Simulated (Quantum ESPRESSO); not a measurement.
**Fixed-spin-moment curve of GdO**

Wanted: E(M) for GdO from a parallel start.

Method: PBE with U = 4.8 eV on Gd f (atomic projectors); plane waves with SSSP 1.3 efficiency PBE potentials, no spin-orbit coupling, in Quantum ESPRESSO 7.5.

Most raw output is cut from this account.

## Step 1: The structure

It takes space group F-43m (No. 216, cubic). The conventional cell has a = 5.400 Å, b = 5.400 Å, c = 5.400 Å, α = 90.00°, β = 90.00°, γ = 90.00°. Nearest to Gd lie 4 O at 2.34 Å. Nearest to O lie 4 Gd at 2.34 Å. Farther neighbours and most contacts between anions are not listed.

The cell comes from the Crystallography Open Database.

The settings of this session are cheaper than careful work needs (see the inputs), so it shows what such settings give, not the properties of the crystal.

## Step 2: The free run

Contents of pw.in:

```
&CONTROL
  calculation = 'scf'
  prefix = 'pwscf'
  outdir = './tmp'
  pseudo_dir = './pseudo'
  disk_io = 'nowf'
/
&SYSTEM
  ibrav = 0
  nat = 2
  ntyp = 2
  ecutwfc = 55
  ecutrho = 440
  nbnd = 22
  occupations = 'smearing'
  smearing = 'fd'
  degauss = 0.03674932
  nspin = 2
  starting_magnetization(1) = 0.3889
  starting_magnetization(2) = 0
/
&ELECTRONS
  conv_thr = 4d-09
  electron_maxstep = 150
  mixing_beta = 0.3
  diago_david_ndim = 4
/
ATOMIC_SPECIES
Gd    157.2500 Gd.paw.z_18.atompaw.wentzcovitch.v1.2.upf
O      15.9990 O.pbe-n-kjpaw_psl.0.1.UPF
CELL_PARAMETERS angstrom
   0.0000000000    2.7000000000    2.7000000000
   2.7000000000    0.0000000000    2.7000000000
   2.7000000000    2.7000000000    0.0000000000
ATOMIC_POSITIONS crystal
Gd      0.0000000000    0.0000000000    0.0000000000
O       0.2500000000    0.2500000000    0.2500000000
K_POINTS automatic
8 8 8 1 1 1
HUBBARD {atomic}
U Gd-4f 4.8000
```

On the command line:

```bash
$ OMP_NUM_THREADS=1 mpirun -n 2 pw.x -nk 2 -in pw.in > pw.out
```

The job ended after 1.7 min (2 MPI ranks of Arm Neoverse V1, shared host; peak memory 0.63 GiB).

Spin moment in the atom's sphere by atom:

```tsv
atom	spin moment in the atom's sphere (μB)
Gd1	6.88
O2	-0.03
```

Read from the output:

```
smearing term TS       : 0.9122 eV
magnetization          : 7.323 μB
absolute magnetization : 7.397 μB
final state            : ferromagnetic
```

## Step 3: Moment fixed at 0 μB

The two spin channels are filled to separate Fermi energies, so that the total moment meets the target. Half of the up one less the down one is the slope dE/dM.

Changes to pw.in since step 2:

```diff
@@ -13,3 +13,3 @@
   ecutrho = 440
-  nbnd = 22
+  nbnd = 24
   occupations = 'smearing'
@@ -18,4 +18,5 @@
   nspin = 2
-  starting_magnetization(1) = 0.3889
+  starting_magnetization(1) = 0.0194
   starting_magnetization(2) = 0
+  tot_magnetization = 0
 /
```

Wall time 4.3 min (2 MPI ranks); peak memory 0.64 GiB.

This step gave:

```yaml
magnetization: 0 μB
absolute_magnetization: 0 μB
half_the_difference_of_the_two_fermi_energies: 0.4 meV
largest_moment: 0 μB
```

## Step 4: Moment fixed at 0.989 μB

Changes to pw.in since step 3:

```diff
@@ -18,5 +18,5 @@
   nspin = 2
-  starting_magnetization(1) = 0.0194
+  starting_magnetization(1) = 0.0549
   starting_magnetization(2) = 0
-  tot_magnetization = 0
+  tot_magnetization = 0.989
 /
```

Elapsed: 7.2 min, on 2 MPI ranks; peak memory 0.64 GiB; 14 min of CPU time.

Spin moment in the atom's sphere by atom:

```tsv
atom	spin moment in the atom's sphere (μB)
Gd1	1.44
O2	-0.05
```

Read from the output:

```yaml
magnetization: 0.989 μB
absolute_magnetization: 1.898 μB
half_the_difference_of_the_two_fermi_energies: -831.5 meV
```

## Step 5: Moment fixed at 1.977 μB

Changes to pw.in since step 4:

```diff
@@ -13,3 +13,3 @@
   ecutrho = 440
-  nbnd = 24
+  nbnd = 25
   occupations = 'smearing'
@@ -18,5 +18,5 @@
   nspin = 2
-  starting_magnetization(1) = 0.0549
+  starting_magnetization(1) = 0.1098
   starting_magnetization(2) = 0
-  tot_magnetization = 0.989
+  tot_magnetization = 1.977
 /
```

The job ended after 4.4 min (2 MPI ranks; peak memory 0.65 GiB).

This step gave:

```yaml
magnetization: 1.977 μB
absolute_magnetization: 3.358 μB
half_the_difference_of_the_two_fermi_energies: -1517 meV
largest_moment: 2.660 μB
```

## Step 6: Moment fixed at 3.954 μB

Changes to pw.in since step 5:

```diff
@@ -13,3 +13,3 @@
   ecutrho = 440
-  nbnd = 25
+  nbnd = 26
   occupations = 'smearing'
@@ -18,5 +18,5 @@
   nspin = 2
-  starting_magnetization(1) = 0.1098
+  starting_magnetization(1) = 0.2197
   starting_magnetization(2) = 0
-  tot_magnetization = 1.977
+  tot_magnetization = 3.954
 /
```

Elapsed: 9.8 min, on 2 MPI ranks; peak memory 0.65 GiB.

Residual by cycle:

cycle, log10 residual and a bar from the least value:
```
        1        1.0 ##############################
        9       -0.2 ####################
       16       -0.8 ###############
       24       -1.7 #########
       32       -2.7 
       40       -2.1 #####
       47       -2.8 
       55       -2.1 #####
       63       -1.9 #######
       71       -2.1 #####
       78       -2.8 
       86       -2.7 #
```

The run was cut off at its time limit.

After 86 cycles the residual stands at 0.0021.

## Step 7: A faulty input

As a test, an input with a fault in it is run.

Changes to pw.in since step 6:

```diff
@@ -13,3 +13,3 @@
   ecutrho = 440
-  nbnd = 26
+  nbnd = 22
   occupations = 'smearing'
@@ -18,5 +18,4 @@
   nspin = 2
-  starting_magnetization(1) = 0.2197
+  starting_magnetization(1) = 0.3889
   starting_magnetization(2) = 0
-  tot_magnetization = 3.954
 /
@@ -24,3 +23,3 @@
   conv_thr = 4d-09
-  electron_maxstep = 150
+  electron_maxstep = 60
   mixing_beta = 0.3
@@ -31,3 +30,3 @@
 O      15.9990 O.pbe-n-kjpaw_psl.0.1.UPF
-CELL_PARAMETERS angstrom
+CELL_PARAMETERS bohr
    0.0000000000    2.7000000000    2.7000000000
```

The job ended after 49 s (2 MPI ranks; peak memory 0.25 GiB).

The run converged, but its input is faulty, so its numbers are not to be trusted.

The fault in the input: cell vectors in angstrom declared as bohr.

The two runs compared:

```tsv
quantity	this run	same start on sound input	difference
largest moment (μB)	6.476e-5	6.8768	-6.88
magnetization (μB)	0	7.323	-7.32
absolute magnetization (μB)	0	7.397	-7.40
```

The two runs differ clearly in the largest moment: 6.5e-5 μB against 6.88 μB.

## Step 8: E(M)

The runs not shown differ in the target, the start and the number of states alone. The point at 7.32 μB is the free run, entered with slope zero.

Table of energy over the lowest by total spin moment:

```tsv
total spin moment (μB a cell)	energy over the lowest (meV a cell)
0.00	11460
0.99	11003
1.98	9846
2.97	7963
4.94	2642
5.93	461
6.92	26.6
7.32	0
7.91	114
8.90	2050
9.88	4948
```

dE/dM against total spin moment:

```tsv
total spin moment (μB a cell)	dE/dM (meV/μB)
0.00	0.357
0.99	-832
1.98	-1517
2.97	-2233
4.94	-2583
5.93	-1542
6.92	-126
7.32	0
7.91	578
8.90	2537
9.88	3344
```

The largest site moment by total spin moment:

```tsv
total spin moment (μB a cell)	largest site moment (μB)
0.00	4.2e-4
0.99	1.44
1.98	2.66
2.97	4.11
4.94	6.32
5.93	6.61
6.92	6.80
7.32	6.88
7.91	7.01
8.90	7.13
9.88	7.26
```

## Step 9: Summary of results

```yaml
moment_of_the_free_run: 7.32 μB a cell
energy_at_zero_total_moment: 11460 meV a cell over the lowest
delta_e_delta_m2_from_the_lowest_point_to_7p91_and_to_6p92_mu_b: 331 and 164 meV/μB²
```

In words: At zero total moment the site moments vanish, so the 11460 meV a cell is the energy of forming them, the change of the Hubbard energy included. The points show one minimum alone. No converged point was had at 3.954 μB. The cell holds one seeded atom, so opposed orders, which may lie lower, cannot form in it. The 4f shell is half filled, so the spin-only picture is fair. Energies are free energies at an electronic temperature of 5800 K, which lowers moments and differences where the moments are itinerant.

[Logs and program files are shortened in this print: banners, set-up blocks, solver, clock and traceback lines can be left out without a mark of their own.]

[Logs are printed without paths, hosts, clocks, repeated set-up lines and the standing remarks that a program may print on its own settings, such as how far it seeks lower states.]

[Hosts, paths, dates, database ids (printed as entryN), source tags and the programs' standing remarks are cut or masked in the printed files.]

[Where a cell is said to come from a database of computed structures, the database is the Materials Project.]
